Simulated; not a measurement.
## Bands, cutoff and cost in G0W0 for Zr3N4 (R-3m)

Wanted: a G0W0 gap for Zr3N4 (R-3m) that is converged in bands and cutoff, or an estimate of the limit.

Program: an electronic-structure code. Level of theory: G0W0 on LDA, plane waves, PAW; PAW set soft_1. Results are calculated unless marked as measured.

### Step 1. The starting structure

It takes space group R-3m (No. 166, trigonal). The conventional cell has a = 3.435 Å, b = 3.435 Å, c = 25.352 Å, α = 90.00°, β = 90.00°, γ = 120.00°. Nearest to Zr lie 7 N at 2.05 to 2.60 Å. Nearest to Zr lie 6 N at 2.29 Å. Nearest to N lie 6 Zr at 2.29 to 2.60 Å. N has 4 Zr at 2.05 to 2.28 Å nearest. Farther neighbours and most contacts between anions are not listed.

Structure file:

```xyz
7
Lattice="1.7177 0.9917 8.4507 -1.7177 0.9917 8.4507 0.0000 -1.9835 8.4507" Properties=species:S:1:pos:R:3 pbc="T T T"
Zr    0.0000    0.0000    5.6270
Zr    0.0000    0.0000   19.7251
Zr    0.0000    0.0000    0.0000
N     0.0000    0.0000   15.7634
N     0.0000    0.0000   22.0041
N     0.0000    0.0000    3.3480
N     0.0000    0.0000    9.5886
```

The cell and positions are those that the Materials Project relaxed with its own functionals (PBE, PBE+U or r2SCAN), kept fixed.

### Step 2. 112 empty bands, screening to 69 eV

Now the one-shot GW correction: screening in the RPA, then the self-energy of the levels asked for. This step takes PAW set soft_1 files.

Contents of input.yaml:

```yaml
crystal:
  lattice:
    - [1.7177219876, 0.9917272519, 8.4506936434]
    - [-1.7177219876, 0.9917272519, 8.4506936434]
    - [0.0, -1.9834545038, 8.4506936434]
  atoms:
    - { symbol: Zr, position: [0.22195289, 0.22195289, 0.22195289] }
    - { symbol: Zr, position: [0.77804711, 0.77804711, 0.77804711] }
    - { symbol: Zr, position: [0.0, 0.0, 0.0] }
    - { symbol: "N", position: [0.62178125, 0.62178125, 0.62178125] }
    - { symbol: "N", position: [0.86793999, 0.86793999, 0.86793999] }
    - { symbol: "N", position: [0.13206001, 0.13206001, 0.13206001] }
    - { symbol: "N", position: [0.37821875, 0.37821875, 0.37821875] }
kpoints:
  mp_grid: { grid: [6, 6, 6] }
hamiltonian:
  xc: lda
  pseudopotentials: { kind: paw, paw: { folder: soft_1 }, xc_functional: pbe }
scf:
  occupations: { method: fixed }
gw:
  n_empty_bands: 112
  ecut_chi: 69
  qp_bands: [v2, c2]
  qp_kpoints: band_edges
  screening: { model: contour_deformation }
```

Command:

```sh
$ dft run input.yaml --threads 4 --pin off --max-ram 138240MiB --backend cuda --events-out ev --progress --plain --runs-dir out --devices 1 --max-vram 26GiB
```

Numbers of over 12 decimals in the logs are rounded to 6 here.

What it wrote:

```text
GPUs: using 1 of 1 available (devices: 1).
Engine: dft, x86_64-unknown-linux-gnu
Pseudopotentials: kind: paw
Pseudopotential: Zr, paw, valence charge 12, recommended cutoff 420 eV (normal), soft_1/Zr.paw
Pseudopotential: N, paw, valence charge 5, recommended cutoff 420 eV (normal), soft_1/N.paw
Functional definition: SPW92
  exchange = slater_x
  correlation = pw_c
device memory: the entry about to start is reckoned to put 2.4 GiB on a device that reports 68.3 GiB free (of which the cap on the GPU budget leaves the run 26.0 GiB)
GPU FFT provider: cuFFT
GPU libraries: cuBLAS 13.8.2, cuFFT 12.4.0, cuSOLVER 12.3.4
Crystal: 7 atoms, lattice volume = 86.375 Å³
Basis set: ecut = 420 eV, 1709 PW (Γ)
Bands: 35, of which v1, the nominal top of the filled ones, is band 28 counted from 1 (27 counted from 0)
Symmetry: 12 space group operations
Space group: R-3m (ITA 166), of the structure as read, at distance tolerance 4.4e-5 Å
k-points: 32 of 216
Non-local potential: Zr, projectors of the file, l = 0: 3, l = 1: 2, l = 2: 2, l = 3: 1
Non-local potential: N, projectors of the file, l = 0: 2, l = 1: 2, l = 2: 1
PAW form: soft (Blöchl's): semilocal exchange-correlation on the pseudo side does not see the compensation charge
PAW frozen core: Zr, regenerated for the run's functional, and the local potential with it (the file was generated under x = pbe(κ = 0.804, μ = 0.219515), c = pbe(β = 0.066725))
PAW frozen core: N, regenerated for the run's functional, and the local potential with it (the file was generated under x = pbe(κ = 0.804, μ = 0.219515), c = pbe(β = 0.066725))
PAW one-centre angular grid: Zr, 590 points (default); XC on 64 Gauss nodes
PAW one-centre angular grid: N, 110 points (default); XC on 64 Gauss nodes
Initial density: superposition of atomic densities (chi_scale 0.1, normalization cell, long waves kept (reshape's long-wave potential 0.20 eV rms))
Initial wavefunctions: pseudopotential atomic-orbital guess
GPU buffer pool allocated for 216000 grid points (all kernels)
GPU transforms: local potential and band sums: pruned to the plane-wave sphere, on 60×60×60
Functional: x = slater, c = lda
SCF iter   1: F=—  HF=-13741.537940 eV  |F-HF|=—  |Δ(HF+E_count)|=         —  Δρ=8.41e-2  dr2=7.69e0  ethr=3.10e-3  ⟨swp⟩=4.5  Hψ=4230  notcnv=0  defer=115
preconditioner: auto → Resta (q_TF=auto, 2.538 Å⁻¹)  ε∞=3.9  [insulator: Δε(μ)=2.112 eV  Ē_g=16.676 eV  n_scr=30 (ndim 8)  ℏωp=28.3 eV  f_vac=0.000  ε∞_Penn≈3.9]
SCF iter   2: F=—  HF=-13739.861852 eV  |F-HF|=—  |Δ(HF+E_count)|=    1.68e0  Δρ=4.14e-2  dr2=9.35e-1  ethr=3.10e-3  ⟨swp⟩=2.6  Hψ=2072  notcnv=0  defer=120
SCF iter   3: F=—  HF=-13739.687475 eV  |F-HF|=—  |Δ(HF+E_count)|=   1.74e-1  Δρ=1.91e-2  dr2=2.39e-1  ethr=1.67e-3  ⟨swp⟩=2.5  Hψ=1820  notcnv=0  defer=151
SCF iter   4: F=—  HF=-13739.636611 eV  |F-HF|=—  |Δ(HF+E_count)|=   5.09e-2  Δρ=6.13e-3  dr2=3.24e-2  ethr=4.27e-4  ⟨swp⟩=2.0  Hψ=1150  notcnv=0  defer=160
SCF iter   5: F=—  HF=-13739.630032 eV  |F-HF|=—  |Δ(HF+E_count)|=   6.58e-3  Δρ=1.10e-3  dr2=1.19e-3  ethr=5.78e-5  ⟨swp⟩=2.2  Hψ=1573  notcnv=0  defer=160
SCF iter   6: F=—  HF=-13739.630035 eV  |F-HF|=—  |Δ(HF+E_count)|=   3.02e-6  Δρ=4.93e-4  dr2=2.63e-4  ethr=2.12e-6  ⟨swp⟩=2.2  Hψ=1704  notcnv=0  defer=160
SCF iter   7: F=—  HF=-13739.630006 eV  |F-HF|=—  |Δ(HF+E_count)|=   2.94e-5  Δρ=2.23e-4  dr2=5.21e-5  ethr=4.69e-7  ⟨swp⟩=2.0  Hψ=1598  notcnv=0  defer=82
SCF iter   8: F=—  HF=-13739.629998 eV  |F-HF|=—  |Δ(HF+E_count)|=   7.91e-6  Δρ=5.58e-5  dr2=3.09e-6  ethr=9.31e-8  ⟨swp⟩=2.0  Hψ=1417  notcnv=0  defer=37
SCF iter   9: F=-13739.629998 eV  HF=-13739.629998 eV  |F-HF|=3.64e-8  |Δ(HF+E_count)|=   3.22e-7  Δρ=9.76e-6  dr2=8.93e-8  ethr=1.79e-10  ⟨swp⟩=8.2  Hψ=4351  notcnv=0
SCF 1 converged in 9 iterations: F = -13739.629998 eV  dr2 = 8.93e-8
  greatest PAW one-centre occupation: 0.994 electrons in one spin orbital (limit 2), on the Zr atom at site 1 (counted from 0), in its partial waves of l = 0
device memory: the entry about to start is reckoned to put 2.6 GiB (of the 2.8 GiB reckoned in all, the device holds 0.1 GiB already) on a device that reports 67.2 GiB free (of which the cap on the GPU budget leaves the run 25.9 GiB)
NSCF: frozen V_eff on 32 k-points, pencils in batches of 32, up to order 140
the band table was solved once the SCF had ended and its energy, with any forces and stress, was formed, with the checks that follow a solve (4221 applications of the Hamiltonian). They found nothing against the state; the energy, forces and stress were not computed again (output.eigenvalues in the input reference)
device memory: the entry about to start is reckoned to put 5.1 GiB on a device that reports 66.2 GiB free (of which the cap on the GPU budget leaves the run 26.0 GiB)
NSCF: frozen V_eff on 32 k-points
G₀W₀ screening: q 1/32
[... further progress lines ...]
device memory: the entry about to start is reckoned to put 1.3 GiB on a device that reports 71.6 GiB free (of which the cap on the GPU budget leaves the run 26.0 GiB)
NSCF: frozen V_eff on 1 k-points
device memory: the entry about to start is reckoned to put 1.3 GiB on a device that reports 71.6 GiB free (of which the cap on the GPU budget leaves the run 26.0 GiB)
NSCF: frozen V_eff on 1 k-points
device memory: the entry about to start is reckoned to put 1.3 GiB on a device that reports 71.6 GiB free (of which the cap on the GPU budget leaves the run 26.0 GiB)
NSCF: frozen V_eff on 1 k-points
SCF converged after 9 iterations
Free energy (F): -13739.629998 eV
Harris-Foulkes:  -13739.629998 eV  (|F-HF|=3.64e-8)
Internal energy: -13739.629998 eV  (E = F + TS)
E sigma→0 (E₀):  -13739.629998 eV
Fermi energy:    13.959209 eV
--- Per-component energies (eV) ---
  E_band       = -177.327863
  E_kinetic    = 1461.915173
  E_local      = -2231.285468  (includes V_loc(G=0)·N_el)
  E_nonlocal   = 375.768957
  E_hartree    = 720.456947
  E_xc         = -699.172224
  E_vxc        = -851.233176  (∫ρ·V_xc dr)
  E_paw        = -9049.062228  (= ΣΔE_a)
  E_vpaw       = -373.410306  (= ΣTr[D̂ρ^β])
  E_aug_tail   = 0.003405  (compensation charges beyond the density's cutoff)
  E_ewald      = -4319.685935
  E_core_change = 1.431377  (= ΣΔE_core)
  E_smearing   = -0.000000  (= −TS)
  E_closure    = -0.000000  (closes the sum)
  Σ components = -13739.629998   (vs F -13739.629998, Δ=0.00e0)
--- Band table (eV; the first three rows and the last of 32) ---
  k-point 0: bands = [... 24 lower, 11.3026, 12.8179, 12.8179, 13.9592, 15.0583, 15.0583, 15.6978, 16.9020, ... 3 higher]
  k-point 1: bands = [... 24 lower, 11.4180, 12.2531, 12.3150, 13.3146, 15.2573, 15.8878, 16.2259, 16.6351, ... 3 higher]
  k-point 2: bands = [... 24 lower, 11.5955, 11.9728, 12.4941, 12.6522, 15.1182, 16.4002, 16.7800, 17.1070, ... 3 higher]
  k-point 31: bands = [... 24 lower, 12.3814, 12.8837, 12.8837, 13.2460, 15.3027, 15.3027, 15.9313, 16.2912, ... 3 higher]
--- G₀W₀: contour deformation, 7 samples at zero and on the imaginary axis and 1 off it, 216 q-points, 112 empty bands' worth ---
  eigenvalues of the whole cell's RPA ε∞ on this k-mesh (on a slab, of 1 + 4πα/V) = 9.7058, 12.0117, 12.0117; static W/v taken at q = 0 is 0.067608
  bands read: the sum over 140 bands ends inside a degenerate multiplet in 1 slot, whose members it reads at an even weight; the widest, k=0: bands 140 to 141 (counted from 1) at 1/2 each
  gw.qp_kpoints: band_edges: 24 of 32 stored k-points solved, in 1 pass; an edge of the gap read off the rows below is read off those points alone
    valence top: of the k-points left out ik 30 came nearest to being solved in a further pass, in band 28 (counted from 1, as in the quasiparticle table): it holds the edge there only if its correction is more favourable than any solved in that band by at least 1.062 eV; those differ by 0.176 eV
    conduction bottom: of the k-points left out ik 28 came nearest to being solved in a further pass, in band 29 (counted from 1, as in the quasiparticle table): it holds the edge there only if its correction is more favourable than any solved in that band by at least 0.502 eV; those differ by 0.145 eV
  `?` marks the rows in doubt; gw_qp.tsv's column doubts and the gw_qp event give each row's grounds
    ik  band        ε_KS         Σx   Σc(E_QP)       V_xc       Z   E_QP_lin       E_QP  E_QP is
     0    27     12.8179   -20.2233     2.9089   -17.7179  0.7520    13.2193    13.2214  root
     0    28     13.9592   -20.5533     2.7400   -18.3750  0.7558    14.5175    14.5208  root
     0    29     15.0583   -10.5862    -4.7835   -16.4555  0.7839    16.1746    16.1441  root
     0    30     15.0583   -10.5862    -4.7835   -16.4555  0.7839    16.1746    16.1441  root
     1    27     12.3150   -19.6887     2.7507   -17.3069  0.7522    12.6819    12.6839  root
     1    28     13.3146   -20.1639     2.7780   -17.8732  0.7538    13.7989    13.8018  root
     1    29     15.2573   -10.8074    -4.4578   -16.2875  0.7792    16.3014    16.2796  root
     1    30     15.8878   -11.4737    -4.6812   -17.2994  0.7708    17.0588    17.0324  root
     2    27     12.4941   -20.4062     3.0511   -17.7805  0.7486    12.9167    12.9196  root
     2    28     12.6522   -20.3436     3.0612   -17.6679  0.7506    13.0356    13.0377  root
     2    29     15.1182   -11.0248    -4.2541   -16.2862  0.7780    16.1453    16.1256  root
     2    30     16.4002   -11.2226    -5.1826   -17.6350  0.7733    17.6608    17.6299  root
     3    27     12.4775   -22.0566     3.4778   -19.0282  0.7517    12.9240    12.9270  root
     3    28     12.7776   -20.8794     3.1748   -18.1291  0.7520    13.1996    13.2022  root
     3    29     15.1915   -11.4314    -4.2495   -16.7255  0.7737    16.2600    16.2361  root
     3    30     16.9014   -11.4074    -5.5668   -18.2435  0.7612    18.2103    18.1707  root
     4    27     12.3544   -20.1554     3.0229   -17.5119  0.7470    12.7313    12.7337  root
     4    28     13.0528   -19.6266     2.6156   -17.4730  0.7543    13.5121    13.5149  root
     4    29     15.3574   -11.1884    -4.3034   -16.5210  0.7761    16.4091    16.3865  root
     4    30     16.0237   -11.6067    -4.7401   -17.5034  0.7669    17.2087    17.1803  root
     7    27     12.3497   -21.4323     3.3510   -18.5047  0.7500    12.7702    12.7730  root
     7    28     12.8985   -21.2459     3.2318   -18.4508  0.7532    13.3326    13.3352  root
     7    29     15.4240   -11.3067    -4.4399   -16.8167  0.7751    16.5225    16.4941  root
     7    30     16.2128   -11.4858    -4.6038   -17.2646  0.7764    17.4139    17.3879  root
[...]
26    29     15.2277   -10.7230    -4.8539   -16.6861  0.7805    16.3644    16.3370  root ?
    26    30     15.2277   -10.7230    -4.8539   -16.6861  0.7805    16.3644    16.3370  root ?
[...]
29    27     12.7133   -19.6402     2.7640   -17.2827  0.7518    13.1175    13.1198  root
    29    28     13.1456   -20.0310     2.6404   -17.8737  0.7552    13.6258    13.6287  root
    29    29     15.5204   -11.4396    -4.3477   -16.8416  0.7721    16.6013    16.5746  root
    29    30     15.9666   -10.8597    -5.0557   -17.0635  0.7734    17.1425    17.1148  root
    31    27     12.8837   -20.4588     2.9904   -17.8749  0.7516    13.2881    13.2902  root
    31    28     13.2460   -20.3373     2.7991   -18.0095  0.7529    13.7145    13.7174  root
    31    29     15.3027   -10.7932    -4.8911   -16.8051  0.7786    16.4492    16.4235  root
    31    30     15.3027   -10.7932    -4.8911   -16.8051  0.7786    16.4492    16.4235  root
```

It took 40 s on 1 × NVIDIA H100 80GB HBM3 (shared by 3 runs) with 4 threads of AMD EPYC 7R13 (Zen 3), shared host; peak memory 1.3 GiB; 77 s of CPU time.

Reading the cycles: dr2 is the Hartree energy of the density residual (eV), the measure of convergence; HF is the Harris–Foulkes estimate of the energy, which meets the free energy F at convergence.

Numbers from this step:

```
bands summed                                 : 140
RPA ε∞ on this mesh (eigenvalues)            : 9.706, 12.01, 12.01
plane waves in the screening matrix          : 113
q-points in the mesh                         : 216
G0W0 gap on the mesh                         : 1.465 eV
k of the valence top                         : 0, 0, 0
k of the conduction bottom                   : 0, -0.5, -0.5
starting gap on the mesh                     : 1.038 eV
Z at the valence top                         : 0.7558
Z at the conduction bottom                   : 0.7781
least direct G0W0 gap on the computed points : 1.623 eV
```

The gap on the mesh goes from 1.04 eV to 1.47 eV, a correction of +0.43 eV. Between the two edge states, bare exchange in place of the xc potential would open the gap by 7.33 eV, and correlation takes back 6.90 eV.

### Step 3. 317 empty bands, screening to 138 eV

Another rung: the empty bands reach about as high as the screening cutoff, so the two stay in balance.

Edit input.yaml of step 2 so:

```diff
@@ -21,4 +21,4 @@
 gw:
-  n_empty_bands: 112
-  ecut_chi: 69
+  n_empty_bands: 317
+  ecut_chi: 138
   qp_bands: [v2, c2]
```

What it wrote:

```text
GPUs: using 1 of 1 available (devices: 1).
[...]
GPU FFT provider: cuFFT
GPU libraries: cuBLAS 13.8.2, cuFFT 12.4.0, cuSOLVER 12.3.4
Crystal: 7 atoms, lattice volume = 86.375 Å³
Basis set: ecut = 420 eV, 1709 PW (Γ)
Bands: 35, of which v1, the nominal top of the filled ones, is band 28 counted from 1 (27 counted from 0)
Symmetry: 12 space group operations
[...]
k-points: 32 of 216
[...]
GPU buffer pool allocated for 216000 grid points (all kernels)
[...]
SCF iter   1: F=—  HF=-13741.537940 eV  |F-HF|=—  |Δ(HF+E_count)|=         —  Δρ=8.41e-2  dr2=7.69e0  ethr=3.10e-3  ⟨swp⟩=4.5  Hψ=4230  notcnv=0  defer=115
[...]
SCF iter   9: F=-13739.629998 eV  HF=-13739.629998 eV  |F-HF|=3.64e-8  |Δ(HF+E_count)|=   3.22e-7  Δρ=9.76e-6  dr2=8.93e-8  ethr=1.79e-10  ⟨swp⟩=8.2  Hψ=4351  notcnv=0
SCF 1 converged in 9 iterations: F = -13739.629998 eV  dr2 = 8.93e-8
[...]
NSCF: frozen V_eff on 32 k-points, pencils in batches of 32, up to order 140
[...]
NSCF: frozen V_eff on 32 k-points
G₀W₀ screening: q 1/32
[... further progress lines ...]
[...]
SCF converged after 9 iterations
Free energy (F): -13739.629998 eV
[...]
Internal energy: -13739.629998 eV  (E = F + TS)
E sigma→0 (E₀):  -13739.629998 eV
Fermi energy:    13.959209 eV
[...]
--- Band table (eV; the first three rows and the last of 32) ---
  k-point 0: bands = [... 24 lower, 11.3026, 12.8179, 12.8179, 13.9592, 15.0583, 15.0583, 15.6978, 16.9020, ... 3 higher]
  k-point 1: bands = [... 24 lower, 11.4180, 12.2531, 12.3150, 13.3146, 15.2573, 15.8878, 16.2259, 16.6351, ... 3 higher]
  k-point 2: bands = [... 24 lower, 11.5955, 11.9728, 12.4941, 12.6522, 15.1182, 16.4002, 16.7800, 17.1070, ... 3 higher]
  k-point 31: bands = [... 24 lower, 12.3814, 12.8837, 12.8837, 13.2460, 15.3027, 15.3027, 15.9313, 16.2912, ... 3 higher]
[...]
0    27     12.8179   -20.2233     2.4681   -17.7179  0.7442    12.7805    12.7806  root
     0    28     13.9592   -20.5533     2.2446   -18.3750  0.7469    14.0254    14.0255  root
     0    29     15.0583   -10.5862    -5.0823   -16.4555  0.7800    15.8557    15.8453  root
     0    30     15.0583   -10.5862    -5.0823   -16.4555  0.7800    15.8557    15.8453  root
     1    27     12.3150   -19.6887     2.3466   -17.3069  0.7452    12.2798    12.2799  root
     1    28     13.3146   -20.1639     2.3227   -17.8732  0.7456    13.3465    13.3465  root
     1    29     15.2573   -10.8074    -4.7739   -16.2875  0.7744    15.9715    15.9634  root
     1    30     15.8878   -11.4737    -5.0361   -17.2994  0.7657    16.6897    16.6775  root
[...]
31    27     12.8837   -20.4588     2.5417   -17.8749  0.7436    12.8415    12.8416  root
    31    28     13.2460   -20.3373     2.3523   -18.0095  0.7440    13.2705    13.2706  root
    31    29     15.3027   -10.7932    -5.2074   -16.8051  0.7743    16.1191    16.1070  root
    31    30     15.3027   -10.7932    -5.2074   -16.8051  0.7743    16.1191    16.1070  root
```

Wall time 1.7 min (1 × NVIDIA H100 80GB HBM3 (shared by 3 runs) with 4 threads); peak memory 2 GiB; 3.4 min of CPU time.

Numbers from this step:

```yaml
bands_summed: 345
rpa_eps_infinity_on_this_mesh_eigenvalues: 9.506, 11.79, 11.79
plane_waves_in_the_screening_matrix: 329
q_points_in_the_mesh: 216
g0w0_gap_on_the_mesh: 1.635 eV
k_of_the_valence_top: 0, 0, 0
k_of_the_conduction_bottom: 0, -0.5, -0.5
starting_gap_on_the_mesh: 1.038 eV
z_at_the_valence_top: 0.7469
z_at_the_conduction_bottom: 0.7733
least_direct_g0w0_gap_on_the_computed_points: 1.820 eV
```

Against the run with 6×6×6 mesh, 112 empty bands, screening to 69 eV, PAW set soft_1 files, the gap moves by +0.17 eV.

### Step 4. 684 empty bands, screening to 230 eV

Edit input.yaml of step 3 so:

```diff
@@ -21,4 +21,4 @@
 gw:
-  n_empty_bands: 317
-  ecut_chi: 138
+  n_empty_bands: 684
+  ecut_chi: 230.0
   qp_bands: [v2, c2]
```

What it wrote:

```text
GPUs: using 1 of 1 available (devices: 1).
[...]
GPU FFT provider: cuFFT
GPU libraries: cuBLAS 13.8.2, cuFFT 12.4.0, cuSOLVER 12.3.4
Crystal: 7 atoms, lattice volume = 86.375 Å³
Basis set: ecut = 420 eV, 1709 PW (Γ)
Bands: 35, of which v1, the nominal top of the filled ones, is band 28 counted from 1 (27 counted from 0)
Symmetry: 12 space group operations
[...]
k-points: 32 of 216
[...]
1    30     15.8878   -11.4737    -5.1990   -17.2994  0.7640    16.5217    16.5145  root
[...]
31    27     12.8837   -20.4588     2.3141   -17.8749  0.7406    12.6128    12.6139  root
    31    28     13.2460   -20.3373     2.1190   -18.0095  0.7407    13.0366    13.0373  root
    31    29     15.3027   -10.7932    -5.3485   -16.8051  0.7731    15.9737    15.9660  root
    31    30     15.3027   -10.7932    -5.3485   -16.8051  0.7731    15.9737    15.9660  root
[key lines of the parts left out:]
SCF converged after 9 iterations
Free energy (F): -13739.629998 eV
Fermi energy:    13.959209 eV
```

Run time: 5.4 min. Hardware: 1 × NVIDIA H100 80GB HBM3 (shared by 3 runs) with 4 threads; peak memory 4.1 GiB; 10 min of CPU time.

This step gave:

```yaml
bands_summed: 712
rpa_eps_infinity_on_this_mesh_eigenvalues: 9.492, 11.78, 11.78
plane_waves_in_the_screening_matrix: 699
g0w0_gap_on_the_mesh: 1.725 eV
k_of_the_valence_top: 0, 0, 0
k_of_the_conduction_bottom: 0, -0.5, -0.5
starting_gap_on_the_mesh: 1.038 eV
least_direct_g0w0_gap_on_the_computed_points: 1.931 eV
```

Against the run with 6×6×6 mesh, 317 empty bands, screening to 138 eV, PAW set soft_1 files, the gap moves by +0.09 eV.

[end of part 1 of 2]

[Paths, hosts, dates, memory and timing lines, banners, echoed tables and standing remarks are left out of the program output.]

[Logs are printed without paths, hosts, clocks, repeated set-up lines and the standing remarks that a program may print on its own settings, such as how far it seeks lower states.]

[Runs of the session that timed out or met a known fault of the program may be left out.]

[Cells called generated may have been cut or substituted from an entry of the Crystallography Open Database or the Materials Project.]

[Hosts, paths, dates, database ids (printed as entryN), source tags and the programs' standing remarks are cut or masked in the printed files.]
